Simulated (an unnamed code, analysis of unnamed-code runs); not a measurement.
**The vacancy V_Cl in AlClO (Pmmn) at charge 0**

One charge state (0) of a vacancy in AlClO (Pmmn), run in a cell of 144 host atoms with 1 Cl taken out.

Main program and level: unnamed code; plane-wave PAW DFT, PBEsol; relaxation and single points of a defect supercell.

## (1) Starting point

The cell holds 143 atoms: 48 Al, 47 Cl and 48 O. Its edges and angles: a = 12.555 Å, b = 10.914 Å, c = 16.575 Å, α = 90.0°, β = 90.0°, γ = 90.0°. It derives from AlClO (space group Pmmn). Nearest the centre at fractional (0.500, 0.667, 0.349): Al61 at 2.30 Å, Al97 at 2.30 Å, O107 at 2.89 Å, Cl63 at 3.14 Å, Cl134 at 3.14 Å, O53 at 3.20 Å, O89 at 3.20 Å, O65 at 3.20 Å.

Screening for the image-charge correction: ε∞ = (3.43, 2.94, 3.12), ε0 = (9.45, 5.08, 4.65), computed on the host (DFPT, PBEsol, on the LDA cell), and a cell off the functional's own equilibrium shifts the ionic part.

The cell's shortest repeat is 10.9 Å.

The run is spin-polarised, with the moment locked to 1 μB.

## (2) Relaxation, PBEsol

Each atom starts 0.08 Å or so off its site in a random direction: a symmetric start keeps its symmetry, and would miss off-centre moves and Jahn–Teller distortions. Forces are taken at the zone centre alone. The electron count is odd, so at least one spin is unpaired; this run locks the moment at 1 μB.

q0_M1.relax_smeared/input.yaml reads:

```yaml
crystal:
  lattice:
    - [3.13885122, 0.0, 0.0]
    - [0.0, 3.63786706, 0.0]
    - [0.0, 0.0, 8.28747699]
  atoms:
    - { symbol: Al, position: [0.5, 0.0, 0.90070797] }
    - { symbol: Al, position: [0.0, 0.5, 0.09929203] }
    - { symbol: Cl, position: [0.0, 0.0, 0.69836152] }
    - { symbol: Cl, position: [0.5, 0.5, 0.30163848] }
    - { symbol: O, position: [0.5, 0.5, 0.95323127] }
    - { symbol: O, position: [0.0, 0.0, 0.04676873] }
  supercell: [4, 3, 2]
  defects: [{ vacancy: 98 }]
basis:
  ecutwfc: 420
  xc_grid: 2
hamiltonian:
  xc: pbesol
kpoints:
  mp_grid: { grid: [1, 1, 1] }
magnetization:
  spin_polarized: true
  initial_magnetization: 1
  spin_locking: { lock_magnetization: hard }
scf:
  occupations: { method: fermi_dirac, width: 0.01 }
  max_iter: 60
output:
  forces: true
  charged_corrections: { epsilon: [3.43, 2.94, 3.12], static_epsilon: [9.45, 5.08, 4.65] }
relax:
  f_tol: 0.01
  max_steps: 80
  random_displacement: { amplitude: 0.08, seed: 8 }
checkpoint:
  write: "../q0_M1.relax_smeared.run"
  compress: false
  write_wavefunctions: true
  write_every: 100000
```

Run with:

```sh
$ dft run input.yaml --threads 4 --pin off --max-ram 7536MiB --backend cpu --events-out ev --progress --plain --runs-dir out
```

Numbers of over 12 decimals in the logs are rounded to 6 here.

Log:

```text
[... repeated set-up lines and file paths are left out, and long positions are rounded to six places ...]
Engine: dft, x86_64-unknown-linux-gnu
Pseudopotentials: kind: paw
Pseudopotential: Al, paw, valence charge 3, recommended cutoff 420 eV (normal), Al.paw
Pseudopotential: Cl, paw, valence charge 7, recommended cutoff 420 eV (normal), Cl.paw
Pseudopotential: O, paw, valence charge 6, recommended cutoff 420 eV (normal), O.paw
Functional definition: PBEsol
  exchange = pbesol_x
  correlation = pbesol_c
Crystal: 143 atoms, lattice volume = 2271.178 Å³
Basis set: ecut = 420 eV, 44383 PW (Γ), exchange–correlation on 180×150×240 points (8 copies of the dense FFT grid, shifted against one another)
Bands: 524, of which v1, the nominal top of the filled ones, is band 381 counted from 1 (380 counted from 0)
Symmetry: 1 space group operations
k-points: 1
Non-local potential: Al, projectors of the file, l = 0: 2, l = 1: 2, l = 2: 1
Non-local potential: Cl, projectors of the file, l = 0: 2, l = 1: 2, l = 2: 2
Non-local potential: O, projectors of the file, l = 0: 2, l = 1: 2, l = 2: 1
PAW form: soft (Blöchl's): semilocal exchange-correlation on the pseudo side does not see the compensation charge
PAW frozen core: Al, regenerated for the run's functional, and the local potential with it (the file was generated under x = pbe(κ = 0.804, μ = 0.219515), c = pbe(β = 0.066725))
PAW frozen core: Cl, regenerated for the run's functional, and the local potential with it (the file was generated under x = pbe(κ = 0.804, μ = 0.219515), c = pbe(β = 0.066725))
PAW frozen core: O, regenerated for the run's functional, and the local potential with it (the file was generated under x = pbe(κ = 0.804, μ = 0.219515), c = pbe(β = 0.066725))
PAW one-centre angular grid: Al, 110 points (default); XC on 64 Gauss nodes
PAW one-centre angular grid: Cl, 110 points (default); XC on 64 Gauss nodes
PAW one-centre angular grid: O, 110 points (default); XC on 64 Gauss nodes
Starting moments: Σ|m| = 1 μB on 143 of 143 sites
Initial wavefunctions: pseudopotential atomic-orbital guess
Functional: x = pbesol(κ = 0.804, μ = 0.123457), c = pbesol(β = 0.046)
SCF iter   1: F=—  HF=-102216.711219 eV  |F-HF|=—  |Δ(HF+E_count)|=         —  Δρ=3.79e-2 (↑3.76e-2 ↓3.79e-2)  dr2=1.70e2  dr2_m=9.47e-2  M=1.000 μB ∫|m|=1.021 μB  β_m=0.30  ethr=3.10e-3  ⟨swp⟩=8.0  Hψ=5780  notcnv=0  defer=104
preconditioner: auto → Resta (q_TF=auto, 2.274 Å⁻¹)  ε∞=3.3  [insulator: Δε(μ)=1.906 eV  Ē_g=13.299 eV  σ=0.010 eV  W_gap=1.00  n_scr=440 (ndim 8)  ℏωp=20.1 eV  f_vac=0.076  D(μ)=0.00/eV (n_scr^D=0)  ε∞_Penn≈3.3]
spin=Collinear: Resta preconditioning applied to the charge; magnetization (m = ρ↑ − ρ↓) channel mixes plain (no charge-response kernel on spin).
SCF iter   2: F=—  HF=-102180.475846 eV  |F-HF|=—  |Δ(HF+E_count)|=    3.62e1  Δρ=1.75e-2 (↑1.73e-2 ↓1.75e-2)  dr2=3.96e1  dr2_m=5.02e-2  M=1.000 μB ∫|m|=1.019 μB  β_m=0.41  ethr=3.10e-3  ⟨swp⟩=3.0  Hψ=1980  notcnv=0  defer=278
SCF iter   3: F=—  HF=-102170.347171 eV  |F-HF|=—  |Δ(HF+E_count)|=    1.01e1  Δρ=8.27e-3 (↑8.25e-3 ↓8.27e-3)  dr2=4.31e0  dr2_m=9.81e-3  M=1.000 μB ∫|m|=1.031 μB  β_m=0.63  ethr=3.10e-3  ⟨swp⟩=3.0  Hψ=1749  notcnv=0  defer=279
SCF iter   4: F=—  HF=-102169.351741 eV  |F-HF|=—  |Δ(HF+E_count)|=   9.95e-1  Δρ=1.32e-3 (↑1.32e-3 ↓1.30e-3)  dr2=1.11e-1  dr2_m=1.28e-4  M=1.000 μB ∫|m|=1.074 μB  β_m=0.71  ethr=5.66e-4  ⟨swp⟩=8.0  Hψ=1979  notcnv=0  defer=276
SCF iter   5: F=—  HF=-102169.384852 eV  |F-HF|=—  |Δ(HF+E_count)|=   3.31e-2  Δρ=4.34e-4 (↑4.20e-4 ↓4.34e-4)  dr2=1.22e-2  dr2_m=2.27e-5  M=1.000 μB ∫|m|=1.038 μB  β_m=0.74  ethr=1.46e-5  ⟨swp⟩=7.0  Hψ=1778  notcnv=0  defer=277
SCF iter   6: F=—  HF=-102169.392388 eV  |F-HF|=—  |Δ(HF+E_count)|=   7.54e-3  Δρ=2.33e-4 (↑2.30e-4 ↓2.33e-4)  dr2=3.68e-3  dr2_m=5.35e-6  M=1.000 μB ∫|m|=1.035 μB  β_m=0.70  ethr=1.60e-6  ⟨swp⟩=4.5  Hψ=1767  notcnv=0  defer=276
SCF iter   7: F=—  HF=-102169.393762 eV  |F-HF|=—  |Δ(HF+E_count)|=   1.37e-3  Δρ=4.43e-5 (↑4.43e-5 ↓4.40e-5)  dr2=2.82e-4  dr2_m=2.78e-7  M=1.000 μB ∫|m|=1.033 μB  β_m=0.77  ethr=4.84e-7  ⟨swp⟩=2.5  Hψ=1533  notcnv=0  defer=276
SCF iter   8: F=—  HF=-102169.394693 eV  |F-HF|=—  |Δ(HF+E_count)|=   9.31e-4  Δρ=2.22e-5 (↑2.20e-5 ↓2.22e-5)  dr2=4.90e-5  dr2_m=2.47e-8  M=1.000 μB ∫|m|=1.033 μB  β_m=0.77  ethr=3.70e-8  ⟨swp⟩=2.5  Hψ=1723  notcnv=0  defer=276
SCF iter   9: F=—  HF=-102169.394745 eV  |F-HF|=—  |Δ(HF+E_count)|=   5.18e-5  Δρ=1.25e-5 (↑1.24e-5 ↓1.25e-5)  dr2=1.14e-5  dr2_m=6.32e-9  M=1.000 μB ∫|m|=1.033 μB  β_m=0.69  ethr=6.44e-9  ⟨swp⟩=2.5  Hψ=1530  notcnv=0  defer=276
SCF iter  10: F=-102169.394749 eV  HF=-102169.394748 eV  |F-HF|=1.05e-6  |Δ(HF+E_count)|=   3.34e-6  Δρ=2.79e-6 (↑2.75e-6 ↓2.79e-6)  dr2=6.74e-7  dr2_m=2.71e-9  M=1.000 μB ∫|m|=1.033 μB  ethr=3.29e-10  ⟨swp⟩=3.0  Hψ=3370  notcnv=0
SCF 1 converged in 10 iterations: F = -102169.394749 eV  dr2 = 6.74e-7
  greatest PAW one-centre occupation: 0.909 electrons in one spin orbital (limit 2), on the Cl atom at site 62 (counted from 0), in its partial waves of l = 0
relax step   1: F+E_penalty+E_count = -102169.39474898 eV  Δ(F+E_penalty+E_count) = +0.000e0 eV  max|allowed force component| = 2.777e0 eV/Å  Δτ_max = 0.0000 Å  (10 SCF iters, dr2 threshold 2.50e-6 eV, accepted)
[... the SCF cycles and remarks between the steps are left out from here to the last step ...]
relax step   2: F+E_penalty+E_count = -102173.25110073 eV  Δ(F+E_penalty+E_count) = -3.856e0 eV  max|allowed force component| = 1.700e0 eV/Å  Δτ_max = 0.1147 Å  (6 SCF iters, dr2 threshold 1.00e-4 eV, accepted)
relax step   3: F+E_penalty+E_count = -102175.31312967 eV  Δ(F+E_penalty+E_count) = -2.062e0 eV  max|allowed force component| = 1.997e-1 eV/Å  Δτ_max = 0.1465 Å  (6 SCF iters, dr2 threshold 1.00e-4 eV, accepted)
relax step   4: F+E_penalty+E_count = -102175.34008951 eV  Δ(F+E_penalty+E_count) = -2.696e-2 eV  max|allowed force component| = 4.541e-2 eV/Å  Δτ_max = 0.0381 Å  (6 SCF iters, dr2 threshold 2.49e-6 eV, accepted)
relax step   5: F+E_penalty+E_count = -102175.34152477 eV  Δ(F+E_penalty+E_count) = -1.435e-3 eV  max|allowed force component| = 1.137e-2 eV/Å  Δτ_max = 0.0118 Å  (6 SCF iters, dr2 threshold 1.29e-7 eV, accepted)
SCF iter   1: F=—  HF=-102175.341346 eV  |F-HF|=—  |Δ(HF+E_count)|=         —  Δρ=1.12e-4 (↑1.12e-4 ↓1.12e-4)  dr2=7.34e-4  dr2_m=2.24e-6  M=1.000 μB ∫|m|=1.032 μB  β_m=0.30  ethr=1.25e-6  ⟨swp⟩=5.0  Hψ=2475  notcnv=0  defer=279
SCF iter   2: F=—  HF=-102175.341263 eV  |F-HF|=—  |Δ(HF+E_count)|=   8.29e-5  Δρ=8.13e-5 (↑8.12e-5 ↓8.13e-5)  dr2=3.83e-4  dr2_m=1.19e-6  M=1.000 μB ∫|m|=1.032 μB  β_m=0.65  ethr=9.64e-8  ⟨swp⟩=2.0  Hψ=1584  notcnv=0  defer=279
SCF iter   3: F=—  HF=-102175.341198 eV  |F-HF|=—  |Δ(HF+E_count)|=   6.49e-5  Δρ=1.32e-5 (↑1.30e-5 ↓1.32e-5)  dr2=1.15e-5  dr2_m=1.64e-8  M=1.000 μB ∫|m|=1.032 μB  β_m=0.63  ethr=5.03e-8  ⟨swp⟩=2.0  Hψ=1314  notcnv=0  defer=279
SCF iter   4: F=—  HF=-102175.341710 eV  |F-HF|=—  |Δ(HF+E_count)|=   5.12e-4  Δρ=5.28e-6 (↑5.28e-6 ↓5.06e-6)  dr2=2.08e-6  dr2_m=3.65e-9  M=1.000 μB ∫|m|=1.032 μB  β_m=0.71  ethr=1.51e-9  ⟨swp⟩=2.0  Hψ=1522  notcnv=0  defer=279
SCF iter   5: F=—  HF=-102175.341710 eV  |F-HF|=—  |Δ(HF+E_count)|=   9.45e-8  Δρ=1.27e-6 (↑1.23e-6 ↓1.27e-6)  dr2=1.53e-7  dr2_m=3.35e-10  M=1.000 μB ∫|m|=1.032 μB  β_m=0.70  ethr=2.73e-10  ⟨swp⟩=2.0  Hψ=1472  notcnv=0  defer=279
SCF iter   6: F=-102175.341710 eV  HF=-102175.341710 eV  |F-HF|=1.20e-8  |Δ(HF+E_count)|=   2.99e-8  Δρ=4.10e-7 (↑4.10e-7 ↓4.02e-7)  dr2=1.47e-8  dr2_m=5.30e-11  M=1.000 μB ∫|m|=1.032 μB  ethr=1.31e-11  ⟨swp⟩=4.0  Hψ=2559  notcnv=0
SCF 6 converged in 6 iterations: F = -102175.341710 eV  dr2 = 1.47e-8
relax step   6: F+E_penalty+E_count = -102175.34171029 eV  Δ(F+E_penalty+E_count) = -1.855e-4 eV  max|allowed force component| = 2.562e-3 eV/Å  Δτ_max = 0.0033 Å  (6 SCF iters, accepted)
NSCF: frozen V_eff on 1 k-points
the band table was solved once a step of the walk had ended and its energy, with any forces and stress, was formed, with the checks that follow a solve (5019 applications of the Hamiltonian). They found nothing against the state; [...]
SCF converged after 6 iterations
Stability checked in part: among states of this total moment the steps that led to this state did not find it unstable. No probe was made; neither looks for a lower state of another moment (fixed_total_moment; see scf.lower_state_search)
Magnetization: 1.0000 μB (381.0000 up, 380.0000 down)
Absolute magnetization: 1.0363 μB (∫|ρ↑−ρ↓|, with the PAW one-centre terms)
Spin contamination: 0.0018 ħ² per cell (⟨S²⟩ above its minimum at these occupations)
Per-site moments (μB) at R_I (Å): [(6.149700688469014e-5, 0.771683), (1.7251467804180307e-6, 0.771419), (3.8816309552124916e-5, 0.948137), [... 140 left out ...]
Free energy (F): -102175.341710 eV
Harris-Foulkes:  -102175.341710 eV  (|F-HF|=1.20e-8)
Internal energy: -102175.341710 eV  (E = F + TS)
E sigma→0 (E₀):  -102175.341710 eV
Fermi energy:    6.821062 (↑ 7.417822, ↓ 5.264064) eV
--- Per-component energies (eV) ---
  E_band       = -2131.093742
  E_kinetic    = 17398.803520
  E_local      = -48325.371804  (includes V_loc(G=0)·N_el)
  E_nonlocal   = 4112.074265
  E_hartree    = 19094.396225
  E_xc         = -10465.389458
  E_vxc        = -11723.100552  (∫ρ·V_xc dr)
  E_paw        = -59322.689445  (= ΣΔE_a)
  E_vpaw       = -1782.415125  (= ΣTr[D̂ρ^β])
  E_aug_tail   = 0.123867  (compensation charges beyond the density's cutoff)
  E_ewald      = -24673.587682
  E_core_change = 6.298802  (= ΣΔE_core)
  E_smearing   = -0.000000  (= −TS)
  E_closure    = 0.000000  (closes the sum)
  Σ components = -102175.341710   (vs F -102175.341710, Δ=0.00e0)
--- Forces (eV/Å), atoms counted from 1 ---
  atom   1  Al    -0.00034472     0.00017926     0.00194951
  atom   2  Al    -0.00010800     0.00002011    -0.00124790
  [... 50 atoms left out ...]
  atom  53  O      0.00073650     0.00039580    -0.00181586
  [... 7 atoms left out ...]
  atom  61  Al    -0.00119323    -0.00004362     0.00091084
  [... 1 atom left out ...]
  atom  63  Cl     0.00057281    -0.00000385    -0.00138210
  [... 1 atom left out ...]
  atom  65  O      0.00060187    -0.00059016    -0.00161359
  [... 21 atoms left out ...]
  atom  87  Cl    -0.00002654     0.00013259    -0.00141194
  [... 1 atom left out ...]
  atom  89  O     -0.00079736     0.00057303    -0.00183315
  [... 7 atoms left out ...]
  atom  97  Al     0.00131943    -0.00006241     0.00125317
  [... 2 atoms left out ...]
  atom 100  O     -0.00070892    -0.00074455    -0.00156356
  [... 6 atoms left out ...]
  atom 107  O      0.00005603     0.00014629    -0.00138288
  [... 26 atoms left out ...]
  atom 134  Cl    -0.00061289    -0.00001910    -0.00112552
  [... 9 atoms left out ...]
  max |Σ_I F_I| component: 1.27e-5 eV/Å
--- Band table (eV) ---
  k-point 0 ↑: bands = ["-15.9954", "-15.9922", "-15.5613", "-15.5574", [... 516 left out ...] "13.3506", "13.3719", "13.4114", "13.4354"]
  k-point 0 ↓: bands = ["-15.9954", "-15.9833", "-15.5574", "-15.5573", [... 516 left out ...] "13.3936", "13.4079", "13.4281", "13.4484"]
--- Relaxed structure (6 steps of the walk, 6 accepted, 0 SCFs on fresh bases) ---
  F+E_penalty+E_count = -102175.34171029 eV   max|allowed force component| = 2.562e-3 eV/Å
  atoms:
    - { symbol: Al, position: [0.124755, 0.000118, 0.450405] }
    - { symbol: Al, position: [-0.001033, 0.166377, 0.049518] }
    [... 50 atoms left out ...]
    - { symbol: O, position: [0.376251, 0.499831, 0.478946] }
    [... 7 atoms left out ...]
    - { symbol: Al, position: [0.380180, 0.666932, 0.453096] }
    [... 1 atom left out ...]
    - { symbol: Cl, position: [0.259067, 0.666927, 0.349453] }
    [... 1 atom left out ...]
    - { symbol: O, position: [0.376253, 0.834033, 0.478943] }
    [... 21 atoms left out ...]
    - { symbol: Cl, position: [0.499521, 0.337010, 0.350437] }
    [... 1 atom left out ...]
    - { symbol: O, position: [0.622796, 0.499831, 0.478945] }
    [... 7 atoms left out ...]
    - { symbol: Al, position: [0.618865, 0.666932, 0.453091] }
    [... 2 atoms left out ...]
    - { symbol: O, position: [0.622794, 0.834033, 0.478943] }
    [... 6 atoms left out ...]
    - { symbol: O, position: [0.499522, 0.666931, 0.530357] }
    [... 26 atoms left out ...]
    - { symbol: Cl, position: [0.739975, 0.666927, 0.349449] }
    [... 9 atoms left out ...]
```

Wall time 3 min (4 threads of Intel Xeon 6975P-C (Granite Rapids), shared host); peak memory 6.1 GiB.

The steps of the relaxation:

| step | energy less that of the first step (eV) | largest force component (eV/Å) |
| --- | --- | --- |
| 1 | 0.0000 | 2.7771 |
| 2 | -3.8564 | 1.6997 |
| 3 | -5.9184 | 0.1997 |
| 4 | -5.9453 | 0.0454 |
| 5 | -5.9468 | 0.0114 |
| 6 | -5.9470 | 0.0026 |

The atoms that moved most (Å, from the sites as typed, ahead of the random displacement, the mean shift of all atoms taken out):

| atom | dx | dy | dz | length |
| --- | --- | --- | --- | --- |
| Cl63 | 0.123 | 0.003 | -0.001 | 0.123 |
| Cl134 | -0.116 | 0.003 | -0.001 | 0.116 |
| O107 | 0.004 | 0.003 | 0.110 | 0.110 |
| Al61 | 0.075 | 0.003 | 0.040 | 0.085 |
| Al97 | -0.068 | 0.003 | 0.040 | 0.079 |
| Al103 | 0.004 | 0.023 | 0.053 | 0.058 |
| Al92 | 0.004 | -0.017 | 0.053 | 0.056 |
| Cl105 | 0.017 | 0.026 | 0.032 | 0.045 |

The largest force component ends at 0.0026 eV/Å, within the tolerance of 0.01 eV/Å. The energy fell by 5.95 eV, counted from the randomly displaced start.

Neighbours of the ideal centre at the end:

| atom | distance (Å) |
| --- | --- |
| Al97 | 2.279 |
| Al61 | 2.287 |
| O107 | 3.003 |
| Cl134 | 3.013 |
| Cl63 | 3.025 |
| O89 | 3.212 |
| O100 | 3.215 |
| O53 | 3.218 |
| O65 | 3.221 |

(Part 1 of 2 ends here.)

[Logs are printed without paths, hosts, clocks, repeated set-up lines and the standing remarks that a program may print on its own settings, such as how far it seeks lower states.]

[Hosts, paths, dates, database ids (printed as entryN), source tags and the programs' standing remarks are cut or masked in the printed files.]

[A defect's name tells the site on which it was built; relaxed atoms can leave that site.]

[For some hosts the program warned that the k-mesh of the response run may be too coarse for force constants and the static dielectric constant; such warnings are not shown here.]
